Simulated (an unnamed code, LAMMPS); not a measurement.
**Liquid 1,4-dioxane at 320 K (126 atoms): a short ab initio trajectory**

Aim: follow liquid 1,4-dioxane at 320 K (126 atoms) for a short time with forces from DFT, then look at structure and electrons in the last frame.

Main program and level: unnamed code; Kohn-Sham DFT, PBE+D4, PAW (set soft_2), plane waves.

### Step 1. The starting structure

The cell holds 126 atoms: 36 C, 18 O and 72 H. Its edges and angles: a = 10.853 Å, b = 10.853 Å, c = 10.853 Å, α = 90.0°, β = 90.0°, γ = 90.0°. 9 1,4-dioxane placed at random, at 1.03 g/cm³; overlaps pushed apart, then 10 ps at 470 K with MMFF94 bonds, angles, torsions, charges and radii (Halgren, J. Comput. Chem. 17, 490 (1996)) in harmonic and 12-6 forms. Snapshot after 20 ps at 320 K and fixed volume.

What the set-up can't give: The network of contacts between molecules at the start is that of the classical potential that made the cell. The density was typed from a rule of thumb and may lie off the real one at this temperature. Only the Γ point is sampled, in a cell whose shortest periodic width is 11 Å.

### Step 2. Making the structure

A classical potential supplies the starting structure, since it reaches far longer times than DFT.

This step: classical MD, MMFF94 bonds, angles, torsions, charges and radii (Halgren, J. Comput. Chem. 17, 490 (1996)) in harmonic and 12-6 forms (LAMMPS 22 Jul 2025 - Update 4).

Contents of in.lmp:

```
# liquid 1,4-dioxane
units real
atom_style full
boundary p p p
bond_style harmonic
angle_style harmonic
dihedral_style opls
improper_style harmonic
special_bonds lj 0 0 0.5 coul 0 0 0.75
read_data data.lmp
neigh_modify delay 0 every 1 check yes one 4000
comm_modify cutoff 12.0
timestep 0.5
thermo_style custom step time temp pe press density
thermo_modify norm yes
# push overlapping molecules apart
pair_style soft 2.6
pair_coeff * * 0.0
variable a equal ramp(1,60)
fix ad all adapt 1 pair soft a * * v_a
velocity all create 470 254684 mom yes dist gaussian
fix lim all nve/limit 0.03
fix lan all langevin 470 470 50 254685 zero yes
thermo 1000
run 3000 post no
unfix ad
pair_style lj/cut/coul/long 9.0
pair_modify mix arithmetic tail yes
pair_coeff 1 1 0.0678 3.3680   # C
pair_coeff 2 2 0.0763 3.0430   # O
pair_coeff 3 3 0.0216 2.5400   # H
kspace_style pppm 1.0e-4
thermo 100
minimize 1e-5 1e-3 300 3000
# [... 15 lines left out ...]
compute msd all msd com yes
thermo 5000
fix md all nvt temp 320 320 100
run 20000 post no
print "== T320: mean square displacement over the hold $(c_msd[4]:%.2f) A^2"
unfix md
uncompute msd
write_dump all custom T320.dump id type xs ys zs modify sort id
```

On the command line:

```
$ lmp -in in.lmp -log none -nocite
```

Numbers of over 12 decimals in the logs are rounded to 6 here.

The program printed:

```text
LAMMPS (22 Jul 2025 - Update 4)
Reading data file ...
  orthogonal box = (0 0 0) to (10.85309 10.85309 10.85309)
  126 atoms
  orthogonal box = (0 0 0) to (10.85309 10.85309 10.85309)
  126 bonds
  234 angles
  270 dihedrals
   Step          Time           Temp          PotEng         Press         Density
         0   0              470            0.99336837    -9320.297       1.0299991
      1000   500            427.60156      2.1268941      34671.649      1.0299991
      2000   1000           429.26388      2.1669922      22215.098      1.0299991
      3000   1500           485.89551      1.9528318      29826.757      1.0299991
PPPM initialization ...
  G vector (1/distance) = 0.27166686
  grid = 5 5 5
  estimated relative force accuracy = 5.0397366e-05
   Step          Time           Temp          PotEng         Press         Density
[... 14 lines left out ...]
      2000   1000           480.8659       4.4824677      8578.4697      1.0299991
   Step          Time           Temp          PotEng         Press         Density
      2000   1000           480.8659       4.4824677      8578.4697      1.0299991
[... 5 lines left out ...]
   Step          Time           Temp          PotEng         Press         Density
[... 4 lines left out ...]
   Step          Time           Temp          PotEng         Press         Density
[... 2 lines left out ...]
     25000   24000          330.78704      3.8680004      6989.5632      1.0299991
     30000   29000          311.81019      3.7475003     -2347.879       1.0299991
     35000   34000          289.86953      3.9183742      20188.065      1.0299991
     37000   36000          310.95019      3.9571329      4130.9017      1.0299991
== T320: mean square displacement over the hold 6.24 A^2
```

The input also reads data.lmp (atoms, bonds and types; not printed here).

### Step 3. Single point at the start

A single point comes first, to see the forces before anything moves.

Contents of input.yaml:

```yaml
crystal:
  lattice:
    - [10.85309, 0.0, 0.0]
    - [0.0, 10.85309, 0.0]
    - [0.0, 0.0, 10.85309]
  atoms:
    - { symbol: C, position: [0.83358, 0.37758, 0.58502] }
    - { symbol: C, position: [0.81031, 0.44497, 0.46104] }
    - { symbol: O, position: [0.74244, 0.55222, 0.47969] }
    - { symbol: C, position: [0.65682, 0.53922, 0.58188] }
    - { symbol: C, position: [0.61301, 0.40741, 0.59597] }
    - { symbol: O, position: [0.71153, 0.32542, 0.62372] }
    - { symbol: H, position: [0.86787, 0.4447, 0.65112] }
    - { symbol: H, position: [0.90009, 0.30395, 0.57026] }
    - { symbol: H, position: [0.76127, 0.38119, 0.3983] }
    - { symbol: H, position: [0.89423, 0.47634, 0.41807] }
    - { symbol: H, position: [0.57976, 0.59339, 0.56422] }
    - { symbol: H, position: [0.70329, 0.5597, 0.66662] }
    - { symbol: H, position: [0.57548, 0.36859, 0.50325] }
    - { symbol: H, position: [0.55239, 0.40327, 0.67794] }
    - { symbol: C, position: [0.09102, 0.1326, 0.40778] }
    - { symbol: C, position: [0.04778, 0.00449, 0.35744] }
    - { symbol: O, position: [0.14234, 0.97026, 0.27467] }
    - { symbol: C, position: [0.17596, 0.06805, 0.19222] }
    - { symbol: C, position: [0.10054, 0.18308, 0.20182] }
    - { symbol: O, position: [0.06649, 0.23338, 0.32544] }
    - { symbol: H, position: [0.18654, 0.13059, 0.42831] }
    - { symbol: H, position: [0.03716, 0.15451, 0.48998] }
    - { symbol: H, position: [0.964, 0.00136, 0.30098] }
    - { symbol: H, position: [0.04658, 0.92906, 0.4273] }
    - { symbol: H, position: [0.16063, 0.03128, 0.09714] }
    - { symbol: H, position: [0.27316, 0.088, 0.19357] }
    - { symbol: H, position: [0.0189, 0.16184, 0.15066] }
    - { symbol: H, position: [0.14019, 0.25659, 0.15127] }
    - { symbol: C, position: [0.23316, 0.63225, 0.3242] }
    - { symbol: C, position: [0.20481, 0.59799, 0.19371] }
    - { symbol: O, position: [0.25799, 0.48986, 0.15064] }
    - { symbol: C, position: [0.38504, 0.4795, 0.17752] }
    [... 88 atom lines left out ...]
    - { symbol: H, position: [0.88902, 0.67978, 0.22461] }
    - { symbol: H, position: [0.81334, 0.8015, 0.14199] }
    - { symbol: H, position: [0.9858, 0.51809, 0.98085] }
    - { symbol: H, position: [0.82792, 0.54377, 0.93754] }
    - { symbol: H, position: [0.91416, 0.4865, 0.20292] }
    - { symbol: H, position: [0.8587, 0.37857, 0.08093] }
kpoints:
  mp_grid: { grid: [1, 1, 1] }
hamiltonian:
  xc: pbe
  dispersion: d4
scf:
  occupations: { method: fixed }
output:
  forces: true
  stress: true
```

On the command line:

```
$ dft run input.yaml --threads 4 --pin off --max-ram 8192MiB --backend cpu --events-out ev --progress --plain --runs-dir out
```

The program printed:

```text
Engine: dft, aarch64-unknown-linux-gnu
Pseudopotentials: kind: paw
Pseudopotential: C, paw, valence charge 4, recommended cutoff 420 eV (normal), C.paw
Pseudopotential: O, paw, valence charge 6, recommended cutoff 420 eV (normal), O.paw
Pseudopotential: H, paw, valence charge 1, recommended cutoff 420 eV (normal), H.paw
Functional definition: PBE
  parameter kappa = 0.804
  parameter beta = 0.066725
  exchange = pbe_x(kappa = kappa, mu = beta*pi^2/3)
  correlation = pbe_c(beta = beta)
Crystal: 126 atoms, lattice volume = 1278.381 Å³
Basis set: ecut = 420 eV, 24885 PW (Γ), exchange–correlation on 150×150×150 points (8 copies of the dense FFT grid, shifted against one another)
Bands: 288, of which v1, the nominal top of the filled ones, is band 162 counted from 1 (161 counted from 0)
Symmetry: 1 space group operations
Space group: P1 (ITA 1), of the structure as read, at distance tolerance 1.1e-4 Å
k-points: 1
Non-local potential: C, projectors of the file, l = 0: 2, l = 1: 2, l = 2: 1
Non-local potential: O, projectors of the file, l = 0: 2, l = 1: 2, l = 2: 1
Non-local potential: H, projectors of the file, l = 0: 2, l = 1: 1
PAW form: soft (Blöchl's): semilocal exchange-correlation on the pseudo side does not see the compensation charge
PAW one-centre angular grid: C, 110 points (default); XC on 64 Gauss nodes
PAW one-centre angular grid: O, 110 points (default); XC on 64 Gauss nodes
PAW one-centre angular grid: H, 110 points (default); XC on 64 Gauss nodes
Initial density: superposition of atomic densities (neutral atoms: chi_scale 0, normalization atom), corrected by the library's trained network
Initial wavefunctions: pseudopotential atomic-orbital guess
Functional: x = pbe(κ = 0.804, μ = 0.219515), c = pbe(β = 0.066725)
SCF iter   1: F=—  HF=-20384.044747 eV  |F-HF|=—  |Δ(HF+E_count)|=         —  Δρ=8.02e-3  dr2=9.77e-1  ethr=1.77e-3  ⟨swp⟩=5.0  Hψ=900  notcnv=0  defer=124
preconditioner: auto → Resta (q_TF=auto, 2.170 Å⁻¹)  ε∞=2.3  [insulator: Δε(μ)=4.556 eV  Ē_g=16.382 eV  n_scr=250 (ndim 8)  ℏωp=18.6 eV  f_vac=0.257  ε∞_Penn≈2.3]
SCF iter   2: F=—  HF=-20383.852815 eV  |F-HF|=—  |Δ(HF+E_count)|=   1.92e-1  Δρ=4.22e-3  dr2=1.54e-1  ethr=3.02e-4  ⟨swp⟩=2.0  Hψ=392  notcnv=0  defer=124
SCF iter   3: F=—  HF=-20383.854363 eV  |F-HF|=—  |Δ(HF+E_count)|=   1.55e-3  Δρ=1.70e-3  dr2=4.21e-2  ethr=4.75e-5  ⟨swp⟩=2.0  Hψ=316  notcnv=0  defer=44
automatic band count: iteration 3 solves 208 bands in place of 288: the levels show a gap, and the empty bands left out lie too high to hold charge; the band table lists the bands solved (type scf.n_extra_bands for more)
SCF iter   4: F=—  HF=-20383.863668 eV  |F-HF|=—  |Δ(HF+E_count)|=   9.31e-3  Δρ=4.27e-4  dr2=3.45e-3  ethr=1.30e-5  ⟨swp⟩=3.0  Hψ=271  notcnv=0  defer=44
SCF iter   5: F=—  HF=-20383.864899 eV  |F-HF|=—  |Δ(HF+E_count)|=   1.23e-3  Δρ=1.94e-4  dr2=4.44e-4  ethr=1.06e-6  ⟨swp⟩=2.0  Hψ=318  notcnv=0  defer=44
SCF iter   6: F=—  HF=-20383.865004 eV  |F-HF|=—  |Δ(HF+E_count)|=   1.04e-4  Δρ=1.28e-4  dr2=1.65e-4  ethr=1.37e-7  ⟨swp⟩=2.0  Hψ=332  notcnv=0  defer=44
SCF iter   7: F=—  HF=-20383.864945 eV  |F-HF|=—  |Δ(HF+E_count)|=   5.82e-5  Δρ=2.04e-5  dr2=4.55e-6  ethr=5.09e-8  ⟨swp⟩=2.0  Hψ=332  notcnv=0  defer=44
SCF iter   8: F=—  HF=-20383.863543 eV  |F-HF|=—  |Δ(HF+E_count)|=   1.40e-3  Δρ=8.75e-6  dr2=8.63e-7  ethr=1.41e-9  ⟨swp⟩=2.0  Hψ=372  notcnv=0  defer=43
SCF iter   9: F=—  HF=-20383.863542 eV  |F-HF|=—  |Δ(HF+E_count)|=   1.38e-7  Δρ=3.20e-6  dr2=1.17e-7  ethr=2.66e-10  ⟨swp⟩=2.0  Hψ=330  notcnv=0  defer=43
SCF iter  10: F=-20383.863542 eV  HF=-20383.863542 eV  |F-HF|=2.57e-9  |Δ(HF+E_count)|=   8.22e-9  Δρ=9.19e-7  dr2=1.17e-8  ethr=3.09e-11  ⟨swp⟩=4.0  Hψ=632  notcnv=0
SCF 1 converged in 10 iterations: F = -20383.863542 eV  dr2 = 1.17e-8
  greatest PAW one-centre occupation: 0.864 electrons in one spin orbital (limit 2), on the O atom at site 19 (counted from 0), in its partial waves of l = 0
SCF converged after 10 iterations
Free energy (F): -20383.863542 eV
Harris-Foulkes:  -20383.863542 eV  (|F-HF|=2.57e-9)
Internal energy: -20383.863542 eV  (E = F + TS)
E sigma→0 (E₀):  -20383.863542 eV
Fermi energy:    -0.365315 eV
--- Per-component energies (eV) ---
  E_band       = -2596.897301
  E_kinetic    = 7456.801816
  E_local      = -25315.178491  (includes V_loc(G=0)·N_el)
  E_nonlocal   = 1962.836518
  E_hartree    = 9453.934847
  E_xc         = -3704.111122
  E_vxc        = -4668.723351  (∫ρ·V_xc dr)
  E_paw        = -6464.291086  (= ΣΔE_a)
  E_vpaw       = -940.447839  (= ΣTr[D̂ρ^β])
  E_aug_tail   = -0.056221  (compensation charges beyond the density's cutoff)
  E_ewald      = -3768.368400
  E_disp       = -5.431404  (pairwise vdW)
  E_smearing   = -0.000000  (= −TS)
  E_closure    = 0.000000  (closes the sum)
  Σ components = -20383.863542   (vs F -20383.863542, Δ=0.00e0)
--- Forces (eV/Å), atoms counted from 1 ---
  atom   1  C     -1.73576918    -0.02830071    -1.32189414
  atom   2  C      0.20157567    -1.02359876     0.64060094
  atom   3  O     -1.23133836     1.01864241     0.57062878
  atom   4  C      1.15141390    -2.01349142    -0.89798417
  atom   5  C      0.03959624    -0.69933193    -1.14054973
  atom   6  O      2.44722006     0.10991775     0.32015227
  atom   7  H      0.14460750     0.04308554     0.49138849
  atom   8  H     -0.08849180    -0.40290973     0.25098994
  atom   9  H      0.22716774    -0.01817053    -0.06414473
  atom  10  H      0.76262776    -0.20543357    -0.37112788
  atom  11  H     -1.39801761     1.59365209    -0.19699588
  atom  12  H      0.24154457     0.77254244     0.81585271
  atom  13  H     -0.31573199     0.95307281     1.53473341
  atom  14  H     -0.45099564    -0.12354408    -0.75052255
[...]
atom 125  H      0.38790975    -0.51613338    -0.51640101
  atom 126  H     -0.04462803    -0.27470239     0.76440724
  max |Σ_I F_I| component: 9.56e-5 eV/Å
--- Stress (GPa, compression-positive) ---
        1.739079       0.066738      -0.403956
        0.066739       0.966739      -0.279201
       -0.403956      -0.279201       1.552870
  P = ⅓ Tr σ = 1.4196 GPa (14.196 kbar)
```

It took 10 s on 4 threads of Arm Neoverse V1, shared host; peak memory 1.3 GiB; 39 s of CPU time.

Read from the output:

```yaml
free_energy: -20383.8635 eV
free_energy_per_atom: -161.7767 eV/atom
scf_cycles: 10
pressure: 1.42 GPa
r_m_s_force_component: 0.9457 eV/Å
longest_force: 4.649 eV/Å
fermi_energy: -0.3653 eV
```

The r.m.s. force component of 0.95 eV/Å and the pressure of 1.4 GPa set the starting point.

Length of the force by element:

| element | coordination | atoms | mean length of the force (eV/Å) | spread | least | most |
| --- | --- | --- | --- | --- | --- | --- |
| C | all | 36 | 2.02 | 0.987 | 0.514 | 4.65 |
| H | all | 72 | 1.05 | 0.639 | 0.237 | 3.26 |
| O | all | 18 | 1.45 | 0.746 | 0.463 | 3.44 |

(Continued in part 2 of 2.)

[Logs are printed without paths, hosts, clocks, repeated set-up lines and the standing remarks that a program may print on its own settings, such as how far it seeks lower states.]

[Hosts, paths, dates, database ids (printed as entryN), source tags and the programs' standing remarks are cut or masked in the printed files.]

[The MMFF94 radii named for the starting cell were scaled by 0.96; in molecules described by MMFF94, hydrogen bound to N, O or S took a small fixed 12-6 site in their place.]
